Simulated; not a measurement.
# The valence band of ThIn3 as photoemission sees it, part 4 of 4

Wanted: projected DOS of ThIn3, weighted into photoemission and X-ray emission spectra, at several levels of theory.

DFT, PBEsol, plane-wave PAW, default files, scalar-relativistic (the session's first sound run).

So far. Step 2 (The base run): At this lattice the functional leaves a pressure of -8.8 GPa, which narrows the bands against the functional's own equilibrium. At the Fermi level the DOS is 3.48 states/eV a cell, and on the broadened curves In 5p holds 39 % of the total there.

### Step 8. Other settings

This step: DFT, PBEsol, plane-wave PAW, default files, scalar-relativistic; changed: scf.convergence.dr2_threshold = 0.0001.

Other settings are tried.

The input, input.yaml:

```yaml
crystal:
  lattice:
    - [4.96, 0.0, 0.0]
    - [0.0, 4.96, 0.0]
    - [0.0, 0.0, 4.96]
  atoms:
    - { symbol: Th, position: [0.0, 0.0, 0.0] }
    - { symbol: In, position: [0.5, 0.5, 0.0] }
    - { symbol: In, position: [0.5, 0.0, 0.5] }
    - { symbol: In, position: [0.0, 0.5, 0.5] }
kpoints:
  mp_grid: { grid: [8, 8, 8] }
scf:
  occupations: { method: fermi_dirac, width: 0.05 }
  n_extra_bands: 12
  convergence: { dr2_threshold: 0.0001 }
hamiltonian:
  xc: pbesol
  pseudopotentials: { kind: paw }
output:
  forces: true
  stress: true
  dos:
    projected: true
    de: 0.05
    e_range: [-30, 12]
    nscf_kmesh: { grid: [12, 12, 12] }
```

Launch:

```sh
> dft run input.yaml --threads 2 --pin off --max-ram 4096MiB --backend cpu --events-out ev --progress --plain --runs-dir out
```

Numbers of over 12 decimals in the logs are rounded to 6 here.

What it wrote:

```text
Warning: scf.convergence.dr2_threshold = 1e-4 eV is looser than this run's default, which is 1e-7 eV or tighter. The error in the forces grows as the threshold's square root, so leave the key out unless less accurate forces are enough
Warning: output.stress: scf.convergence.dr2_threshold = 1e-4 eV is looser than the 4e-10 eV advised for a printed stress (1e-10 eV for each atom of the cell: 4). What an SCF threshold leaves in a stress goes as its square root, and in the free energy as the threshold itself, and one threshold admits the most on a small cell: [figures from the program's tests cut] Set scf.convergence.dr2_threshold to 4e-10 eV or tighter. The threshold is an SCF's pass mark: one that does not reach it within its budget of iterations ends unconverged, or closes short of it on a stop that the run arms, and scf.convergence.dr2_threshold's page says what that costs each kind of run
[...]
Crystal: 4 atoms, lattice volume = 122.024 Å³
Basis set: ecut = 420 eV, 2373 PW (Γ), exchange–correlation on 72×72×72 points (8 copies of the dense FFT grid, shifted against one another)
Bands: 38, of which v1, the nominal top of the filled ones, is band 26 counted from 1 (25 counted from 0)
Symmetry: 48 space group operations
[...]
k-points: 35 of 512
[...]
SCF iter   1: F=—  HF=-29633.256425 eV  |F-HF|=—  |Δ(HF+E_count)|=         —  Δρ=2.50e-3  dr2=5.42e-3  ethr=1.77e-3  ⟨swp⟩=6.2  Hψ=5442  notcnv=0  defer=1
[...]
SCF iter   6: F=-29633.250996 eV  HF=-29633.250996 eV  |F-HF|=5.92e-8  |Δ(HF+E_count)|=   1.87e-6  Δρ=6.91e-6  dr2=1.42e-7  ethr=1.03e-8  ⟨swp⟩=6.1  Hψ=5236  notcnv=0
SCF 1 converged in 6 iterations: F = -29633.250996 eV  dr2 = 1.42e-7
[...]
SCF converged after 6 iterations
Free energy (F): -29633.250996 eV
[...]
Internal energy: -29633.226465 eV  (E = F + TS)
E sigma→0 (E₀):  -29633.238730 eV
Entropy (-TS):   -0.024531 eV (-6.133 meV/atom)
Fermi energy:    10.311754 eV
[...]
--- Stress (GPa, compression-positive) ---
       -8.790558      -0.000000       0.000000
       -0.000000      -8.790558       0.000000
        0.000000       0.000000      -8.790558
  P = ⅓ Tr σ = -8.7906 GPa (-87.906 kbar)
--- Band table (eV; the first three rows and the last of 35) ---
  k-point 0: bands = [... 22 lower, 9.1873, 9.1873, 9.1873, 11.0636, 11.0636, 11.0636, 11.7408, 11.8367, ... 8 higher]
  k-point 1: bands = [... 22 lower, 9.1475, 9.1475, 9.3561, 10.7882, 10.9332, 10.9332, 11.7308, 11.8337, ... 8 higher]
  k-point 2: bands = [... 22 lower, 9.0236, 9.0236, 9.8244, 10.1051, 10.8045, 10.8045, 11.7140, 11.8356, ... 8 higher]
  k-point 34: bands = [... 22 lower, 7.3947, 8.8804, 8.8804, 8.8804, 11.6200, 11.6200, 11.6200, 11.7364, ... 8 higher]
```

Wall time 10 s (2 threads of Arm Neoverse V2, shared host); peak memory 0.47 GiB; 21 s of CPU time.

Residual by cycle:

cycle, log10 residual and a bar from the least value:
```
        1       -2.3 ##############################
        2       -2.8 ###########################
        3       -4.1 ##################
        4       -4.3 ################
        5       -5.3 ##########
        6       -6.8
```

The setting was moved on purpose (scf.convergence.dr2_threshold = 0.0001), yet the run converged, and its energy lies within 1 meV an atom of the base run's, at the same geometry.

The two runs compared:

```csv
quantity,this run,sound run,difference
free energy (eV),-29633.25,-29633.25,3.4e-8
energy at zero smearing (eV),-29633.24,-29633.24,-5.9e-7
smearing term TS (eV),0.024531,0.024532,-1.3e-6
Fermi energy (eV),10.312,10.312,3.7e-5
gap by band count (eV),-2.1832,-2.1831,-4.3e-5
pressure (GPa),-8.7906,-8.7906,1.3e-5
```

### Step 9. Other settings

This step: DFT, PBEsol, plane-wave PAW, default files, scalar-relativistic; changed: scf.convergence.dr2_threshold = 1e-08, kpoints.mp_grid.shift = [0.5, 0.5, 0.5].

Some settings are changed to see whether the read-outs move.

Edit input.yaml of step 8 so:

```diff
@@ -11,3 +11,3 @@
 kpoints:
-  mp_grid: { grid: [8, 8, 8] }
+  mp_grid: { grid: [8, 8, 8], shift: [0.5, 0.5, 0.5] }
 scf:
@@ -15,3 +15,3 @@
   n_extra_bands: 12
-  convergence: { dr2_threshold: 0.0001 }
+  convergence: { dr2_threshold: 1.0e-08 }
 hamiltonian:
```

What it wrote:

```text
[...]
Crystal: 4 atoms, lattice volume = 122.024 Å³
Basis set: ecut = 420 eV, 2373 PW (Γ), exchange–correlation on 72×72×72 points (8 copies of the dense FFT grid, shifted against one another)
Bands: 38, of which v1, the nominal top of the filled ones, is band 26 counted from 1 (25 counted from 0)
Symmetry: 48 space group operations
[...]
k-points: 20 of 512
[...]
SCF iter   1: F=—  HF=-29633.274134 eV  |F-HF|=—  |Δ(HF+E_count)|=         —  Δρ=2.56e-3  dr2=5.49e-3  ethr=1.77e-3  ⟨swp⟩=6.2  Hψ=3194  notcnv=0
[...]
SCF iter   7: F=-29633.269555 eV  HF=-29633.269555 eV  |F-HF|=1.92e-9  |Δ(HF+E_count)|=  9.35e-10  Δρ=1.59e-6  dr2=3.51e-9  ethr=1.96e-11  ⟨swp⟩=8.9  Hψ=3101  notcnv=0
SCF 1 converged in 7 iterations: F = -29633.269555 eV  dr2 = 3.51e-9
[...]
SCF converged after 7 iterations
Free energy (F): -29633.269555 eV
[...]
Internal energy: -29633.247703 eV  (E = F + TS)
E sigma→0 (E₀):  -29633.258629 eV
Entropy (-TS):   -0.021852 eV (-5.463 meV/atom)
Fermi energy:    10.249658 eV
[...]
--- Stress (GPa, compression-positive) ---
       -8.796586       0.000000      -0.000000
        0.000000      -8.796586       0.000000
        0.000000       0.000000      -8.796586
  P = ⅓ Tr σ = -8.7966 GPa (-87.966 kbar)
--- Band table (eV; the first three rows and the last of 20) ---
  k-point 0: bands = [... 22 lower, 8.8947, 9.3759, 9.3759, 10.8387, 10.8387, 11.0882, 11.7267, 11.8293, ... 8 higher]
  k-point 1: bands = [... 22 lower, 8.7322, 9.2798, 9.8651, 10.3691, 10.6246, 10.9776, 11.7095, 11.8169, ... 8 higher]
  k-point 2: bands = [... 22 lower, 8.7699, 9.1047, 9.7898, 10.2618, 10.5759, 10.8773, 11.6858, 11.8183, ... 8 higher]
  k-point 19: bands = [... 22 lower, 7.6737, 8.6433, 8.8894, 8.8894, 11.6001, 11.6084, 11.6084, 11.7241, ... 8 higher]
```

It took 8.8 s on 2 threads; peak memory 0.47 GiB.

This step gave:

```yaml
free_energy: -29633.2696 eV
energy_at_zero_smearing: -29633.2586 eV
smearing_term_ts: 0.02185 eV
fermi_energy: 10.25 eV
pressure: -8.797 GPa
share_of_occupied_states_in_no_projected_shell: 0.0011 of the occupied states in the window
dos_at_the_fermi_level: 3.493 states/eV/cell
```

The DOS has structure finer than the step of the table below, so its rows give means over 1 eV, whole bins alone (the curve runs from -19.7 to 2.42 eV). Peaks (eV: height): total -18.2: 34.9, -14.2: 134, 1.5: 34.9; In 5p -18.2: 1.22, -2.4: 1.27, -1.3: 3.34, 0.0: 1.35; In 5s -4.9: 2.02, 0.0: 0.385; Th 6d -1.3: 2.17, -0.1: 0.914, 1.5: 3.53, 2.1: 2.58; Th 5f 1.5: 30.4.

* holds the states left over by the projection beside any projected weight of its own. DOS against E, zero at the Fermi level; means over each step; 7 of 9 lines; values in states/eV/cell:

```csv
E (eV),total,In 5p,In 5s,Th 6d,Th 5f,Th 7s,Th 7p*
-19,0,0,0,0,0,0,0
-18,6.00,0.178,0.0245,0.00239,1.4e-4,0.00201,0
-17,0,0,0,0,0,0,0
-16,0,0,0,0,0,0,0
-15,0,0,0,0,0,0,0
-14,30.0,0.0340,0.0109,0.0354,0.00583,0.00820,0.0313
-13,0,0,0,0,0,0,0
-12,0,0,0,0,0,0,0
-11,0,0,0,0,0,0,0
-10,0,0,0,0,0,0,0
-9,0,0,0,0,0,0,0
-8,0.191,0.0240,0.111,7.4e-4,0,0.0534,0.00158
-7,0.788,0.214,0.430,0.0229,4.1e-4,0.105,0.0149
-6,1.16,0.374,0.580,0.126,0.00121,0.0515,0.0209
-5,1.93,0.477,1.07,0.262,0.0126,0.0655,0.0335
-4,1.45,0.323,0.805,0.264,0.0224,0.0119,0.0174
-3,0.760,0.232,0.308,0.152,0.0197,0.0388,0.00698
-2,1.72,1.04,0.138,0.349,0.0444,0.116,0.0266
-1,3.86,2.04,0.165,1.39,0.157,0.0354,0.0653
0,2.60,1.00,0.260,0.643,0.613,0.0378,0.0375
1,8.17,0.863,0.162,0.751,6.25,0.0395,0.0906
```

Side by side:

```csv
quantity,this run,base run,difference
DOS at the Fermi level (states/eV/cell),3.493,3.4842,0.00880
```

The free energy moves by 4.6 meV an atom against the base run, the DOS at the Fermi level from 3.48 to 3.49 states/eV.

### Step 10. Results

```json
{
 "least gap on the mesh and the path": "under 0.05 eV or none",
 "strongest listed peak within 13 eV of the zero, at 1486.7 eV": "1.2 eV binding, led by Th 6d",
 "strongest listed peak within 13 eV of the zero, at 21.2 eV": "1.2 eV binding, mostly Th 6d",
 "PBEsol (17 s on 2 threads)": "no clear gap, highest Al Kα peak within 13 eV at 1.2 eV (Th 6d)",
 "spin–orbit (4.1 min on 2 threads)": "no clear gap, highest Al Kα peak within 13 eV at 1.2 eV (Th 6d)",
 "+U (20 s on 2 threads)": "no clear gap, highest Al Kα peak within 13 eV at 1.6 eV (Th 6d)",
 "r²SCAN (35 s on 2 threads)": "no clear gap, highest Al Kα peak within 13 eV at 1.3 eV (Th 6d)",
 "LDA (17 s on 2 threads)": "no clear gap, highest Al Kα peak within 13 eV at 1.1 eV (Th 6d)",
 "another hubbard u (20 s on 2 threads)": "no clear gap, highest Al Kα peak within 13 eV at 1.4 eV (Th 6d)",
 "other settings #2 (8.8 s on 2 threads)": "no clear gap, highest Al Kα peak within 13 eV at 1.2 eV (Th 6d)"
}
```

What this shows: ThIn3 is without a gap at the base level, and its valence spectrum changes with photon energy as the shells' cross sections do. At 21.2 eV the valence spectrum has its highest listed peaks within 10.8 eV at 0.1 eV (Th 6d) and 1.2 eV (Th 6d). The shell named is the one with most of the intensity, cross sections included, not always the one with most states there. At 21.2 eV the area is led by Th 6d (81 %), at 5950 eV by In 4d (60 %), a shell that the model's window at 21.2 eV leaves out. Kohn–Sham levels aren't quasiparticle energies, so peak positions are approximate. Semilocal functionals underbind filled localised shells, so the In 4d peak should lie deeper in a measurement, and spin–orbit coupling splits d and f lines of heavy atoms. Each run has its own recipe for the spectra (widths, photon energies, in some runs the light), so peak heights and places can differ between runs for that reason too.

[Logs are printed without paths, hosts, clocks, repeated set-up lines and the standing remarks that a program may print on its own settings, such as how far it seeks lower states.]

[Hosts, paths, dates, database ids (printed as entryN), source tags and the programs' standing remarks are cut or masked in the printed files.]

[Maps of the electrostatic potential energy from the program leave out the sawtooth potential of an applied field or a dipole correction, so their vacuum need not be flat; work functions include it.]

[Peak lists hold at most the 14 tallest peaks of each spectrum; further lines can be left out.]
